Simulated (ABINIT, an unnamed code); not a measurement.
# How the form of the self-energy moves the gap of NaF (Villiaumite), part 2 of 2

How much does the gap of NaF (Villiaumite) depend on the approximation to the self-energy?

ABINIT 10.8.3.22 (patched build); PBEsol and many-body steps on it, plane waves. Known limits of the many-body steps: not at the basis limit; coarse k mesh.

So far. Step 6 (G0W0, von der Linden-Horsch plasmon pole): Against G0W0 in ABINIT (4×4×4 mesh, 38 bands, screening to 141.5 eV, Godby-Needs plasmon pole), the gap moves by +0.267 eV. Step 7 (One-shot COHSEX): Against G0W0 in ABINIT (4×4×4 mesh, 38 bands, screening to 141.5 eV, Godby-Needs plasmon pole), the gap moves by +1.994 eV.

**8. One-shot Hartree-Fock**

This step: one-shot Hartree-Fock on PBEsol, plane waves, norm-conserving pseudopotentials.

run.abi

```
acell 3*1.0 Angstrom
rprim 
  -0.000000000000 2.320000000000 2.320000000000
  2.320000000000 -0.000000000000 2.320000000000
  2.320000000000 2.320000000000 -0.000000000000
ntypat 2
znucl 11 9
natom 2
typat 1 2
xred 
  0.000000000000 0.000000000000 0.000000000000
  0.500000000000 0.500000000000 0.500000000000
pp_dirpath "pseudos"
pseudos "Na.upf, F.upf"
ecut 38
ngkpt 4 4 4
nshiftk 1
shiftk 0 0 0
kptopt 1
chksymbreak 0
istwfk *1
occopt 1
irdwfk 1
optdriver 4
nband 12
gwcalctyp 5
ecutsigx 38
symsigma 1
nkptgw 1
kptgw 
  0.0000000000 0.0000000000 0.0000000000
bdgw 
  6 12
ixc_sigma 40
fftgw 31
indata_prefix "in"
outdata_prefix "out"
tmpdata_prefix "tmp"
```

On the command line:

```sh
> abinit run.abi > log
```

Numbers of over 12 decimals in the logs are rounded to 6 here.

The program printed:

```text
.Version 10.8.3.22 of ABINIT. v10.8.2 released Aug 2026.

 Symmetries : space group Fm -3 m (#225); Bravais cF (face-center cubic)
[... echo of the input left out ...]
== DATASET  1 ==================================================================
-   mpi_nproc: 1, omp_nthreads: -1 (-1 if OMP is not activated)

--- !DatasetInfo
iteration_state: {dtset: 1, }
dimensions: {natom: 2, nkpt: 8, mband: 12, nsppol: 1, nspinor: 1, nspden: 1, mpw: 1917, }
cutoff_energies: {ecut:  38.0, pawecutdg:  -1.0, }
[...]
10  17.416  -7.362  -2.141   0.000   1.000   0.000  -2.141   5.221  22.637
       11  17.416  -7.362  -2.141   0.000   1.000   0.000  -2.141   5.221  22.637
       12  17.416  -7.362  -2.141   0.000   1.000   0.000  -2.141   5.221  22.637

== END DATASET(S) ==============================================================
================================================================================

 -outvars: echo values of variables after computation  --------
           etotal      0.0000000000E+00
            nband          12
             nkpt           8
          spgroup         225
 [... the other variables as echoed above ...]

 Calculation completed.
```

This step gave:

* quasiparticle gap on the points computed: 18.38 eV
* starting gap on the mesh: 6.181 eV
* k of the valence top: 0, 0, 0
* k of the conduction bottom: 0, 0, 0
* least direct quasiparticle gap on the computed points: 18.38 eV

Against G0W0 in ABINIT (4×4×4 mesh, 38 bands, screening to 141.5 eV, Godby-Needs plasmon pole), the gap moves by +7.922 eV.

**9. Screening, 4×4×4 mesh, 38 bands, screening to 141.5 eV**

This step: RPA screening on PBEsol, plane waves, norm-conserving pseudopotentials.

Changes to run.abi since step 8:

```diff
@@ -23,14 +23,14 @@
 irdwfk 1
-optdriver 4
-nband 12
-gwcalctyp 5
-ecutsigx 38
-symsigma 1
-nkptgw 1
-kptgw 
-  0.0000000000 0.0000000000 0.0000000000
-bdgw 
-  6 12
-ixc_sigma 40
-fftgw 31
+optdriver 3
+nband 38
+ecuteps 5.2
+inclvkb 2
+awtr 1
+symchi 1
+gwcalctyp 2
+nfreqre 16
+freqremax 40 eV
+nfreqim 8
+spmeth 1
+nomegasf 120
 indata_prefix "in"
```

On the command line:

```sh
> abinit run.abi > log
```

The program printed:

```text
.Version 10.8.3.22 of ABINIT. v10.8.2 released Aug 2026.

 Symmetries : space group Fm -3 m (#225); Bravais cF (face-center cubic)
[... echo of the input left out ...]
== DATASET  1 ==================================================================
-   mpi_nproc: 1, omp_nthreads: -1 (-1 if OMP is not activated)

--- !DatasetInfo
iteration_state: {dtset: 1, }
dimensions: {natom: 2, nkpt: 8, mband: 38, nsppol: 1, nspinor: 1, nspden: 1, mpw: 1917, }
cutoff_energies: {ecut:  38.0, pawecutdg:  -1.0, }
electrons: {nelect:   1.60000000E+01, charge:   0.00000000E+00, occopt:   1.00000000E+00, tsmear:   1.00000000E-02, }

 SCREENING: Calculation of the susceptibility and dielectric matrices

 Based on a program developped by R.W. Godby, V. Olevano, G. Onida, and L. Reining.
 Incorporated in ABINIT by V. Olevano, G.-M. Rignanese, and M. Torrent.
.Using double precision arithmetic ; gwpc =  8

[... cell and pseudopotentials left out ...]
--------------------------------------------------------------------------------

 ==== K-mesh for the wavefunctions ====
 Number of points in the irreducible wedge :     8
[... list of points left out ...]
 Together with 48 symmetry operations and time-reversal symmetry
 yields    64 points in the full Brillouin Zone.

 ==== Q-mesh for the screening function ====
 Number of points in the irreducible wedge :     8
[... list of points left out ...]
 Together with 48 symmetry operations and time-reversal symmetry
 yields    64 points in the full Brillouin Zone.

 setmesh: FFT mesh size selected  =    24x   24x   24
          total number of points  =        13824

 vcoul_init : cutoff-mode = AUXILIARY_FUNCTION
 q-points for optical limit:   1
     1)      0.000010    0.000020    0.000030

- screening: taking advantage of time-reversal symmetry
- Maximum band index for partially occupied states nbvw = 8
- Remaining bands to be divided among processors   nbcw = 30
- Number of bands treated by each node ~30

 Number of electrons calculated from density =   16.0000; Expected =   16.0000
 average of density, n =  0.094936
 r_s =    1.3599
 omega_plasma =   29.7215 [eV]

 calculating chi0 at frequencies [eV] :
  1    0.000000E+00    0.000000E+00
  2    2.666667E+00    0.000000E+00
  3    5.333333E+00    0.000000E+00
[...]
23    0.000000E+00    7.569542E+01
 24    0.000000E+00    1.065800E+02

--------------------------------------------------------------------------------
  q-point number  1        q = ( 0.000000, 0.000000, 0.000000) [r.l.u.]
--------------------------------------------------------------------------------
[... chi0 elements left out ...]
  [... further frequencies ...]

 No. of calculated frequencies >  15, stop printing
 For q-point:  0.000010 0.000020 0.000030
  dielectric constant =   1.8177
  dielectric constant without local fields =   1.9058

  Average fulfillment of the sum rule on Im[epsilon] for q-point    1 :     34.06  [%]
[... wings left out ...]
  q-point number  2        q = ( 0.250000, 0.000000, 0.000000) [r.l.u.]
--------------------------------------------------------------------------------
[... chi0 elements left out ...]
  [... further frequencies ...]

 No. of calculated frequencies >  15, stop printing
  Average fulfillment of the sum rule on Im[epsilon] for q-point    2 :     50.71  [%]

 [... 6 further q-points ...]
```

This step gave:

* ε∞ with local fields, on this mesh, along the program's q direction: 1.818
* the same without local fields: 1.906
* plasma frequency: 29.72 eV
* plane waves in the screening matrix: 113

**10. G0W0, contour deformation**

This step: G0W0 on PBEsol, plane waves, norm-conserving pseudopotentials.

Changes to run.abi since step 9:

```diff
@@ -23,14 +23,14 @@
 irdwfk 1
-optdriver 3
+optdriver 4
 nband 38
+gwcalctyp 2
+ecutsigx 38
+symsigma 1
+nkptgw 1
+kptgw 
+  0.0000000000 0.0000000000 0.0000000000
+bdgw 
+  6 12
 ecuteps 5.2
-inclvkb 2
-awtr 1
-symchi 1
-gwcalctyp 2
-nfreqre 16
-freqremax 40 eV
-nfreqim 8
-spmeth 1
-nomegasf 120
+irdscr 1
 indata_prefix "in"
```

On the command line:

```sh
> abinit run.abi > log
```

The program printed:

```text
.Version 10.8.3.22 of ABINIT. v10.8.2 released Aug 2026.

 Symmetries : space group Fm -3 m (#225); Bravais cF (face-center cubic)
[... echo of the input left out ...]
== DATASET  1 ==================================================================
-   mpi_nproc: 1, omp_nthreads: -1 (-1 if OMP is not activated)

--- !DatasetInfo
iteration_state: {dtset: 1, }
dimensions: {natom: 2, nkpt: 8, mband: 38, nsppol: 1, nspinor: 1, nspden: 1, mpw: 1917, }
cutoff_energies: {ecut:  38.0, pawecutdg:  -1.0, }
[...]
7  -1.485 -22.214 -30.058   4.723   0.801  -0.248 -24.713  -2.500  -3.984
[...]
12  17.416  -7.362  -2.141  -2.973   0.870  -0.149  -5.406   1.956  19.372
       12   0.000   0.000   0.000  -0.016   0.000   0.000  -0.014  -0.014  -0.014

== END DATASET(S) ==============================================================
================================================================================

 -outvars: echo values of variables after computation  --------
           etotal      0.0000000000E+00
            nband          38
             nkpt           8
          spgroup         225
 [... the other variables as echoed above ...]

 Calculation completed.
```

This step gave:

| Quantity | Value |
| --- | --- |
| G0W0 gap on the points computed | 10.40 eV |
| starting gap on the mesh | 6.181 eV |
| k of the valence top | 0, 0, 0 |
| k of the conduction bottom | 0, 0, 0 |
| least direct G0W0 gap on the computed points | 10.40 eV |

Against G0W0 in ABINIT (4×4×4 mesh, 38 bands, screening to 141.5 eV, Godby-Needs plasmon pole), the gap moves by −0.056 eV.

**11. The runs together**

```tsv
run	mesh	bands	screening cutoff (eV)	DFT gap (eV)	gap on the mesh (eV)	direct (eV)	ε∞ used
G0W0, Godby-Needs plasmon pole	4×4×4	38	141.5	6.181	10.453	10.453	1.82
G0W0, Engel-Farid plasmon pole	4×4×4	38	141.5	6.181	10.473	10.473	1.82
G0W0, von der Linden-Horsch plasmon pole	4×4×4	38	141.5	6.181	10.720	10.720	1.82
one-shot COHSEX	4×4×4	38	141.5	6.181	12.447	12.447	1.82
one-shot Hartree-Fock	4×4×4	-	-	6.181	18.375	18.375	-
G0W0, contour deformation	4×4×4	38	141.5	6.181	10.397	10.397	1.82
```

**12. What came out**

| Property | Result |
| --- | --- |
| G0W0, Godby-Needs plasmon pole | 10.453 eV |
| G0W0, Engel-Farid plasmon pole | 10.473 eV |
| G0W0, von der Linden-Horsch plasmon pole | 10.720 eV |
| one-shot COHSEX | 12.447 eV |
| one-shot Hartree-Fock | 18.375 eV |
| G0W0, contour deformation | 10.397 eV |
| known limits | not at the basis limit; coarse k mesh |

What this shows: G0W0, Engel-Farid plasmon pole: +0.020 eV against G0W0, Godby-Needs plasmon pole. G0W0, von der Linden-Horsch plasmon pole: +0.267 eV against G0W0, Godby-Needs plasmon pole. One-shot COHSEX: +1.994 eV against G0W0, Godby-Needs plasmon pole. One-shot Hartree-Fock: +7.922 eV against G0W0, Godby-Needs plasmon pole. G0W0, contour deformation: −0.056 eV against G0W0, Godby-Needs plasmon pole. Bare exchange alone opens the gap to 18.38 eV; against G0W0, correlation takes back 7.92 eV. Static COHSEX lies above G0W0: it lacks the factor Z and overstates the Coulomb hole of the filled states. Bands and cutoff are finite, so the gap is not at the basis limit. The miss can reach some tenths of an eV and take either sign; the mesh is an error of its own. In the G0W0 runs levels were corrected at 1 k point alone, so a gap called «on the mesh» is the least over those, and an edge elsewhere would be missed. The 4×4×4 mesh is coarse for this cell, which bears on the long-range parts of exchange and screening.

[Paths, hosts, dates, memory and timing lines, banners, echoed tables and standing remarks are left out of the program output.]

[Logs are printed without paths, hosts, clocks, repeated set-up lines and the standing remarks that a program may print on its own settings, such as how far it seeks lower states.]

[Runs of the session that timed out or met a known fault of the program may be left out.]

[Hosts, paths, dates, database ids (printed as entryN), source tags and the programs' standing remarks are cut or masked in the printed files.]

[G0W0 gaps are taken among the corrected bands and points alone; a level outside them can change the order at an edge.]

[Where the unnamed code stands beside ABINIT at settings called matched, ABINIT's density can come from a denser mesh and the files from another edition; pairs whose starting gaps differed by over 0.03 eV were left out, so agreement reads better than it is.]
